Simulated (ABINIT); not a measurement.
# PbI2 (P-3m1): a self-consistent loop beyond G0W0, cycle by cycle

Aim: iterate the self-energy on PbI2 (P-3m1) and follow the gap from cycle to cycle.

Program: ABINIT 10.8.3. Level of theory: PBE and many-body steps on it, plane waves. Results are calculated unless marked as measured.

This is a report of a sequence of runs, with most program output left out.

### 1. Starting point

It takes space group P-3m1 (No. 164, trigonal). The conventional cell has a = 4.555 Å, b = 4.555 Å, c = 6.977 Å, α = 90.00°, β = 90.00°, γ = 120.00°. Nearest to Pb lie 6 I at 3.21 Å. I has 3 Pb at 3.21 Å nearest. Farther neighbours and most contacts between anions are not listed.

The cell and positions come from the Crystallography Open Database and are kept as given unless a step says otherwise. Spin-orbit coupling is left out unless a step names it.

### 2. Empty states on the mesh, 3×3×2 mesh, 296 bands

This step: ABINIT 10.8.3; DFT, PBE, plane waves, norm-conserving pseudopotentials.

The sums over transitions need many empty states on a uniform mesh; this step solves for them.

The input, run.abi:

```
acell 3*1.0 Angstrom
rprim 
  4.554999999978 0.000000000005 0.000000000000
  -2.277499999993 3.944745714217 0.000000000000
  0.000000000000 0.000000000000 6.977000000000
ntypat 2
znucl 82 53
natom 3
typat 1 2 2
xred 
  0.000000000000 0.000000000000 0.000000000000
  0.333333333333 0.666666666667 0.265000000000
  0.666666666667 0.333333333333 0.735000000000
pp_dirpath "pseudos"
pseudos "Pb.upf, I.upf"
ecut 34
ngkpt 3 3 2
nshiftk 1
shiftk 0 0 0
kptopt 1
chksymbreak 0
iscf -2
irdden 1
istwfk *1
nband 296
nbdbuf 26
tolwfr 1e-09
nstep 60
prtvol 0
indata_prefix "in"
outdata_prefix "out"
tmpdata_prefix "tmp"
```

Run with:

```console
$ OMP_NUM_THREADS=1 mpirun -n 4 abinit run.abi > log
```

The job ended after 4.6 min (4 MPI ranks of Arm Neoverse V1, shared host; peak memory 0.59 GiB; 18 min of CPU time).

Numbers from this step:

| Quantity | Value |
| --- | --- |
| gap | 2.234 eV |
| k of the valence top | 0, 0, 0.5 |
| k of the conduction bottom | 0, 0, 0.5 |
| least direct gap | 2.234 eV |
| k points computed | 6 |
| lowest point of the top converged band, above the valence top | 79.8763 eV |

On this mesh the gap is 2.234 eV.

The density comes from a self-consistent run that is not shown.

### 3. Screening, 3×3×2 mesh, 270 bands, screening to 130.6 eV

The RPA dielectric matrix is built and inverted for each q.

This step: RPA screening on PBE, plane waves, norm-conserving pseudopotentials.

run.abi: that of step 2 with these lines changed.

```diff
@@ -21,10 +21,11 @@
 chksymbreak 0
-iscf -2
-irdden 1
 istwfk *1
-nband 296
-nbdbuf 26
-tolwfr 1e-09
-nstep 60
-prtvol 0
+occopt 1
+irdwfk 1
+optdriver 3
+nband 270
+ecuteps 4.8
+inclvkb 2
+awtr 1
+symchi 1
 indata_prefix "in"
```

The job ended after 3.1 min (4 MPI ranks; peak memory 2 GiB).

This step gave:

| Quantity | Value |
| --- | --- |
| ε∞ with local fields, on this mesh, along the program's q direction | 6.090 |
| the same without local fields | 7.559 |
| plasma frequency | 28.14 eV |
| plane waves in the screening matrix | 439 |

Local fields lower ε∞ by 19 %. On a Γ-centred mesh this coarse the value itself is usually too large, while a short band sum pulls it down.

### 4. G0W0

The self-energy is evaluated for the states that the input lists, and the levels follow from it, in one-shot runs by the linearised quasiparticle equation.

This step: G0W0 on PBE, plane waves, norm-conserving pseudopotentials.

run.abi: that of step 3 with these lines changed.

```diff
@@ -24,8 +24,17 @@
 irdwfk 1
-optdriver 3
+optdriver 4
 nband 270
+gwcalctyp 0
+ecutsigx 34
+symsigma 1
+nkptgw 2
+kptgw 
+  0.0000000000 0.0000000000 0.5000000000
+  0.0000000000 0.0000000000 0.0000000000
+bdgw 
+  34 39
+  34 39
 ecuteps 4.8
-inclvkb 2
-awtr 1
-symchi 1
+irdscr 1
+ppmodel 1
 indata_prefix "in"
```

Elapsed: 49 s, on 4 MPI ranks; peak memory 1.8 GiB.

Numbers from this step:

```yaml
g0w0_gap_on_the_points_computed: 3.078 eV
starting_gap_on_the_mesh: 2.234 eV
k_of_the_valence_top: 0, 0, 0.5
k_of_the_conduction_bottom: 0, 0, 0.5
z_at_the_valence_top: 0.803
z_at_the_conduction_bottom: 0.824
least_direct_g0w0_gap_on_the_computed_points: 3.078 eV
```

The gap on the mesh goes from 2.23 eV to 3.08 eV, a correction of +0.84 eV.

### 5. evGW0, cycle 1

This step: evGW0 on PBE, plane waves, norm-conserving pseudopotentials.

run.abi: that of step 4 with these lines changed.

```diff
@@ -26,12 +26,20 @@
 nband 270
-gwcalctyp 0
+gwcalctyp 10
 ecutsigx 34
 symsigma 1
-nkptgw 2
+nkptgw 6
 kptgw 
+  0.0000000000 0.0000000000 0.0000000000
+  0.3333333333 0.0000000000 0.0000000000
+  0.3333333333 0.3333333333 0.0000000000
   0.0000000000 0.0000000000 0.5000000000
-  0.0000000000 0.0000000000 0.0000000000
+  0.3333333333 0.0000000000 0.5000000000
+  0.3333333333 0.3333333333 0.5000000000
 bdgw 
-  34 39
-  34 39
+  30 40
+  30 40
+  30 40
+  30 40
+  30 40
+  30 40
 ecuteps 4.8
```

The job ended after 6.1 min (4 MPI ranks; peak memory 2 GiB).

This step gave:

- quasiparticle gap on the mesh: 3.276 eV
- gap of the density functional on the mesh: 2.234 eV
- k of the valence top: 0, 0, 0.5
- k of the conduction bottom: 0, 0, 0.5
- Z at the valence top: 0.803
- Z at the conduction bottom: 0.824
- least direct quasiparticle gap on the computed points: 3.276 eV

Against G0W0 in ABINIT (3×3×2 mesh, 270 bands, screening to 130.6 eV, Godby-Needs plasmon pole), the gap moves by +0.198 eV. This first cycle still uses the starting levels; it takes the full correction, at all points of the mesh, and its linearised value is 3.078 eV.

### 6. evGW0, cycle 2

The corrected levels of the last cycle go back in.

run.abi: that of step 5 with these lines changed.

```diff
@@ -47,2 +47,3 @@
 ppmodel 1
+irdqps 1
 indata_prefix "in"
```

The job ended after 6.1 min (4 MPI ranks; peak memory 2 GiB).

This step gave:

```
quasiparticle gap on the mesh                         : 3.188 eV
gap of the density functional on the mesh             : 2.234 eV
k of the valence top                                  : 0, 0, 0.5
k of the conduction bottom                            : 0, 0, 0.5
least direct quasiparticle gap on the computed points : 3.188 eV
```

Against the cycle before, the gap moves by −0.088 eV.

### 7. evGW0, cycle 3

run.abi is that of step 6.

Wall time 6.1 min (4 MPI ranks); peak memory 2 GiB.

Numbers from this step:

```yaml
quasiparticle_gap_on_the_mesh: 3.197 eV
gap_of_the_density_functional_on_the_mesh: 2.234 eV
k_of_the_valence_top: 0, 0, 0.5
k_of_the_conduction_bottom: 0, 0, 0.5
least_direct_quasiparticle_gap_on_the_computed_points: 3.197 eV
```

Against the cycle before, the gap moves by +0.009 eV.

### 8. Screening, 3×3×2 mesh, 270 bands, screening to 130.6 eV

This step: RPA screening on PBE, plane waves, norm-conserving pseudopotentials.

The input, run.abi:

```
acell 3*1.0 Angstrom
rprim 
  4.554999999978 0.000000000005 0.000000000000
  -2.277499999993 3.944745714217 0.000000000000
  0.000000000000 0.000000000000 6.977000000000
ntypat 2
znucl 82 53
natom 3
typat 1 2 2
xred 
  0.000000000000 0.000000000000 0.000000000000
  0.333333333333 0.666666666667 0.265000000000
  0.666666666667 0.333333333333 0.735000000000
pp_dirpath "pseudos"
pseudos "Pb.upf, I.upf"
ecut 34
ngkpt 3 3 2
nshiftk 1
shiftk 0 0 0
kptopt 1
chksymbreak 0
istwfk *1
occopt 1
irdwfk 1
optdriver 3
nband 270
ecuteps 4.8
inclvkb 2
awtr 1
symchi 1
gwcalctyp 10
mbpt_sciss 1.143 eV
nqptdm 1
qptdm 
  0 0 0
indata_prefix "in"
outdata_prefix "out"
tmpdata_prefix "tmp"
```

Run time: 87 s. Hardware: 4 MPI ranks; peak memory 2 GiB.

Numbers from this step:

```
ε∞ with local fields, on this mesh, along the program's q direction : 5.144
the same without local fields                                       : 6.250
plasma frequency                                                    : 28.14 eV
plane waves in the screening matrix                                 : 439
```

This screening uses the functional's bands under a rigid shift, the mean opening of the cycle before.

### 9. Screening, 3×3×2 mesh, 270 bands, screening to 130.6 eV

This step: RPA screening on PBE from quasiparticle energies, plane waves, norm-conserving pseudopotentials.

run.abi: that of step 8 with these lines changed.

```diff
@@ -30,7 +30,11 @@
 symchi 1
+irdqps 1
 gwcalctyp 10
-mbpt_sciss 1.143 eV
-nqptdm 1
+nqptdm 5
 qptdm 
-  0 0 0
+  0.3333333333 0.0000000000 0.0000000000
+  0.3333333333 0.3333333333 0.0000000000
+  0.0000000000 0.0000000000 0.5000000000
+  0.3333333333 0.0000000000 0.5000000000
+  0.3333333333 0.3333333333 0.5000000000
 indata_prefix "in"
```

The input, mrgscr.stdin:

```
2
merged
q0_SCR
out_SCR
1
```

Run with:

```console
$ OMP_NUM_THREADS=1 mpirun -n 4 abinit run.abi > log; mrgscr < mrgscr.stdin
```

Elapsed: 1.7 min, on 4 MPI ranks; peak memory 1.8 GiB.

Numbers from this step:

| Item | Value |
| --- | --- |
| plasma frequency | 28.14 eV |
| plane waves in the screening matrix | 439 |

This screening reads the quasiparticle levels of the cycle before.

### 10. evGW, cycle 1

This step: evGW on PBE, plane waves, norm-conserving pseudopotentials.

run.abi: that of step 9 with these lines changed.

```diff
@@ -24,12 +24,10 @@
 irdwfk 1
-optdriver 3
+optdriver 4
 nband 270
-ecuteps 4.8
-inclvkb 2
-awtr 1
-symchi 1
-irdqps 1
 gwcalctyp 10
-nqptdm 5
-qptdm 
+ecutsigx 34
+symsigma 1
+nkptgw 6
+kptgw 
+  0.0000000000 0.0000000000 0.0000000000
   0.3333333333 0.0000000000 0.0000000000
@@ -39,2 +37,13 @@
   0.3333333333 0.3333333333 0.5000000000
+bdgw 
+  30 40
+  30 40
+  30 40
+  30 40
+  30 40
+  30 40
+ecuteps 4.8
+irdscr 1
+ppmodel 1
+irdqps 1
 indata_prefix "in"
```

Run with:

```console
$ OMP_NUM_THREADS=1 mpirun -n 4 abinit run.abi > log
```

Wall time 6.1 min (4 MPI ranks); peak memory 2 GiB.

Numbers from this step:

```
quasiparticle gap on the mesh                         : 3.414 eV
gap of the density functional on the mesh             : 2.234 eV
k of the valence top                                  : 0, 0, 0.5
k of the conduction bottom                            : 0, 0, 0.5
least direct quasiparticle gap on the computed points : 3.414 eV
```

Against G0W0 in ABINIT (3×3×2 mesh, 270 bands, screening to 130.6 eV, Godby-Needs plasmon pole), the gap moves by +0.336 eV.

### 11. Screening, 3×3×2 mesh, 270 bands, screening to 130.6 eV

This step: RPA screening on PBE, plane waves, norm-conserving pseudopotentials.

The input, run.abi:

```
acell 3*1.0 Angstrom
rprim 
  4.554999999978 0.000000000005 0.000000000000
  -2.277499999993 3.944745714217 0.000000000000
  0.000000000000 0.000000000000 6.977000000000
ntypat 2
znucl 82 53
natom 3
typat 1 2 2
xred 
  0.000000000000 0.000000000000 0.000000000000
  0.333333333333 0.666666666667 0.265000000000
  0.666666666667 0.333333333333 0.735000000000
pp_dirpath "pseudos"
pseudos "Pb.upf, I.upf"
ecut 34
ngkpt 3 3 2
nshiftk 1
shiftk 0 0 0
kptopt 1
chksymbreak 0
istwfk *1
occopt 1
irdwfk 1
optdriver 3
nband 270
ecuteps 4.8
inclvkb 2
awtr 1
symchi 1
gwcalctyp 10
mbpt_sciss 1.372 eV
nqptdm 1
qptdm 
  0 0 0
indata_prefix "in"
outdata_prefix "out"
tmpdata_prefix "tmp"
```

Run time: 86 s. Hardware: 4 MPI ranks; peak memory 2 GiB.

This step gave:

```
ε∞ with local fields, on this mesh, along the program's q direction : 5.000
the same without local fields                                       : 6.053
plasma frequency                                                    : 28.14 eV
plane waves in the screening matrix                                 : 439
```

This screening uses the functional's bands under a rigid shift, the mean opening of the cycle before.

### 12. Screening, 3×3×2 mesh, 270 bands, screening to 130.6 eV

This step: RPA screening on PBE from quasiparticle energies, plane waves, norm-conserving pseudopotentials.

run.abi: that of step 11 with these lines changed.

```diff
@@ -30,7 +30,11 @@
 symchi 1
+irdqps 1
 gwcalctyp 10
-mbpt_sciss 1.372 eV
-nqptdm 1
+nqptdm 5
 qptdm 
-  0 0 0
+  0.3333333333 0.0000000000 0.0000000000
+  0.3333333333 0.3333333333 0.0000000000
+  0.0000000000 0.0000000000 0.5000000000
+  0.3333333333 0.0000000000 0.5000000000
+  0.3333333333 0.3333333333 0.5000000000
 indata_prefix "in"
```

mrgscr.stdin is that of step 9.

Run with:

```console
$ OMP_NUM_THREADS=1 mpirun -n 4 abinit run.abi > log; mrgscr < mrgscr.stdin
```

It took 1.7 min on 4 MPI ranks; peak memory 1.8 GiB.

This step gave:

| Item | Value |
| --- | --- |
| plasma frequency | 28.14 eV |
| plane waves in the screening matrix | 439 |

This screening reads the quasiparticle levels of the cycle before.

### 13. evGW, cycle 2

This step: evGW on PBE, plane waves, norm-conserving pseudopotentials.

run.abi: that of step 12 with these lines changed.

```diff
@@ -24,12 +24,10 @@
 irdwfk 1
-optdriver 3
+optdriver 4
 nband 270
-ecuteps 4.8
-inclvkb 2
-awtr 1
-symchi 1
-irdqps 1
 gwcalctyp 10
-nqptdm 5
-qptdm 
+ecutsigx 34
+symsigma 1
+nkptgw 6
+kptgw 
+  0.0000000000 0.0000000000 0.0000000000
   0.3333333333 0.0000000000 0.0000000000
@@ -39,2 +37,13 @@
   0.3333333333 0.3333333333 0.5000000000
+bdgw 
+  30 40
+  30 40
+  30 40
+  30 40
+  30 40
+  30 40
+ecuteps 4.8
+irdscr 1
+ppmodel 1
+irdqps 1
 indata_prefix "in"
```

Run with:

```console
$ OMP_NUM_THREADS=1 mpirun -n 4 abinit run.abi > log
```

Elapsed: 6.1 min, on 4 MPI ranks; peak memory 2 GiB; 24 min of CPU time.

This step gave:

```yaml
quasiparticle_gap_on_the_mesh: 3.433 eV
gap_of_the_density_functional_on_the_mesh: 2.234 eV
k_of_the_valence_top: 0, 0, 0.5
k_of_the_conduction_bottom: 0, 0, 0.5
least_direct_quasiparticle_gap_on_the_computed_points: 3.433 eV
```

Against the cycle before, the gap moves by +0.019 eV.

### 14. Screening, 3×3×2 mesh, 270 bands, screening to 130.6 eV

This step: RPA screening on PBE, plane waves, norm-conserving pseudopotentials.

The input, run.abi:

```
acell 3*1.0 Angstrom
rprim 
  4.554999999978 0.000000000005 0.000000000000
  -2.277499999993 3.944745714217 0.000000000000
  0.000000000000 0.000000000000 6.977000000000
ntypat 2
znucl 82 53
natom 3
typat 1 2 2
xred 
  0.000000000000 0.000000000000 0.000000000000
  0.333333333333 0.666666666667 0.265000000000
  0.666666666667 0.333333333333 0.735000000000
pp_dirpath "pseudos"
pseudos "Pb.upf, I.upf"
ecut 34
ngkpt 3 3 2
nshiftk 1
shiftk 0 0 0
kptopt 1
chksymbreak 0
istwfk *1
occopt 1
irdwfk 1
optdriver 3
nband 270
ecuteps 4.8
inclvkb 2
awtr 1
symchi 1
gwcalctyp 10
mbpt_sciss 1.390 eV
nqptdm 1
qptdm 
  0 0 0
indata_prefix "in"
outdata_prefix "out"
tmpdata_prefix "tmp"
```

It took 86 s on 4 MPI ranks; peak memory 2 GiB.

This step gave:

| Quantity | Value |
| --- | --- |
| ε∞ with local fields, on this mesh, along the program's q direction | 4.989 |
| the same without local fields | 6.039 |
| plasma frequency | 28.14 eV |
| plane waves in the screening matrix | 439 |

This screening uses the functional's bands under a rigid shift, the mean opening of the cycle before.

### 15. Screening, 3×3×2 mesh, 270 bands, screening to 130.6 eV

This step: RPA screening on PBE from quasiparticle energies, plane waves, norm-conserving pseudopotentials.

run.abi: that of step 14 with these lines changed.

```diff
@@ -30,7 +30,11 @@
 symchi 1
+irdqps 1
 gwcalctyp 10
-mbpt_sciss 1.390 eV
-nqptdm 1
+nqptdm 5
 qptdm 
-  0 0 0
+  0.3333333333 0.0000000000 0.0000000000
+  0.3333333333 0.3333333333 0.0000000000
+  0.0000000000 0.0000000000 0.5000000000
+  0.3333333333 0.0000000000 0.5000000000
+  0.3333333333 0.3333333333 0.5000000000
 indata_prefix "in"
```

mrgscr.stdin is that of step 12.

Run with:

```console
$ OMP_NUM_THREADS=1 mpirun -n 4 abinit run.abi > log; mrgscr < mrgscr.stdin
```

Run time: 1.7 min. Hardware: 4 MPI ranks; peak memory 1.8 GiB; 6.8 min of CPU time.

This step gave:

```
plasma frequency                    : 28.14 eV
plane waves in the screening matrix : 439
```

This screening reads the quasiparticle levels of the cycle before.

### 16. evGW, cycle 3

This step: evGW on PBE, plane waves, norm-conserving pseudopotentials.

run.abi: that of step 15 with these lines changed.

```diff
@@ -24,12 +24,10 @@
 irdwfk 1
-optdriver 3
+optdriver 4
 nband 270
-ecuteps 4.8
-inclvkb 2
-awtr 1
-symchi 1
-irdqps 1
 gwcalctyp 10
-nqptdm 5
-qptdm 
+ecutsigx 34
+symsigma 1
+nkptgw 6
+kptgw 
+  0.0000000000 0.0000000000 0.0000000000
   0.3333333333 0.0000000000 0.0000000000
@@ -39,2 +37,13 @@
   0.3333333333 0.3333333333 0.5000000000
+bdgw 
+  30 40
+  30 40
+  30 40
+  30 40
+  30 40
+  30 40
+ecuteps 4.8
+irdscr 1
+ppmodel 1
+irdqps 1
 indata_prefix "in"
```

Run with:

```console
$ OMP_NUM_THREADS=1 mpirun -n 4 abinit run.abi > log
```

It took 6.1 min on 4 MPI ranks; peak memory 2 GiB; 24 min of CPU time.

This step gave:

- quasiparticle gap on the mesh: 3.433 eV
- gap of the density functional on the mesh: 2.234 eV
- k of the valence top: 0, 0, 0.5
- k of the conduction bottom: 0, 0, 0.5
- least direct quasiparticle gap on the computed points: 3.433 eV

Against the cycle before, the gap moves by +0.000 eV.

### 17. The runs together

Times are wall times on 4 MPI ranks of Arm Neoverse V1, shared host, good to a factor of about two. A run's time includes the screening step that it read.

```csv
run,mesh,bands,screening cutoff (eV),DFT gap (eV),gap on the mesh (eV),direct (eV),ε∞ used,time
G0W0,3×3×2,270,130.6,2.234,3.078,3.078,6.09,4 min
"evGW0, cycle 1",3×3×2,270,130.6,2.234,3.276,3.276,6.09,9.2 min
"evGW0, cycle 2",3×3×2,270,130.6,2.234,3.188,3.188,6.09,9.2 min
"evGW0, cycle 3",3×3×2,270,130.6,2.234,3.197,3.197,6.09,9.2 min
"evGW, cycle 1",3×3×2,270,130.6,2.234,3.414,3.414,5.14,9.2 min
"evGW, cycle 2",3×3×2,270,130.6,2.234,3.433,3.433,5.00,9.2 min
"evGW, cycle 3",3×3×2,270,130.6,2.234,3.433,3.433,4.99,9.2 min
```

### 18. Outcome

```yaml
g0w0: 3.078 eV
evgw0_cycle_1: 3.276 eV
evgw0_cycle_2: 3.188 eV
evgw0_cycle_3: 3.197 eV
evgw_cycle_1: 3.414 eV
evgw_cycle_2: 3.433 eV
evgw_cycle_3: 3.433 eV
known_limits: not at the basis limit; no spin-orbit coupling; coarse k mesh
```

Only the bands that the input lists are updated; the others, empty or deep, keep the functional's energies or take a rigid shift. The evGW loop starts from the last levels of evGW0, so its cycles and time come on top of those. evGW0 ends at 3.20 eV, +0.12 eV from G0W0, after 3 cycles that took 18 min beside the first screening; the last moved the gap by 0.009 eV. evGW ends at 3.43 eV, +0.35 eV from G0W0, after 3 cycles that took 28 min beside the first screening; the last moved the gap by 0.000 eV. The first cycle of evGW0 takes the full correction, without the factor Z, so it overshoots the one-shot value. Bands and cutoff are finite, so the gap is not at the basis limit. The miss can reach some tenths of an eV and take either sign; the mesh is an error of its own. The 3×3×2 mesh is coarse for this cell, which bears on the long-range parts of exchange and screening. Where an edge is built on 6p states of lead, bismuth or thallium, scalar-relativistic gaps usually stand too wide, by a few tenths to over one eV. In the updated screening the q = 0 part is built from Kohn-Sham bands under a rigid shift, the other q from the quasiparticle levels. The many-body steps are scalar-relativistic: spin-orbit coupling is not in them.

[Paths, hosts, dates, memory and timing lines, banners, echoed tables and standing remarks are left out of the program output.]

[Logs are printed without paths, hosts, clocks, repeated set-up lines and the standing remarks that a program may print on its own settings, such as how far it seeks lower states.]

[Runs of the session that timed out or met a known fault of the program may be left out.]

[Hosts, paths, dates, database ids (printed as entryN), source tags and the programs' standing remarks are cut or masked in the printed files.]

[G0W0 gaps are taken among the corrected bands and points alone; a level outside them can change the order at an edge.]

[Where the unnamed code stands beside ABINIT at settings called matched, ABINIT's density can come from a denser mesh and the files from another edition; pairs whose starting gaps differed by over 0.03 eV were left out, so agreement reads better than it is.]
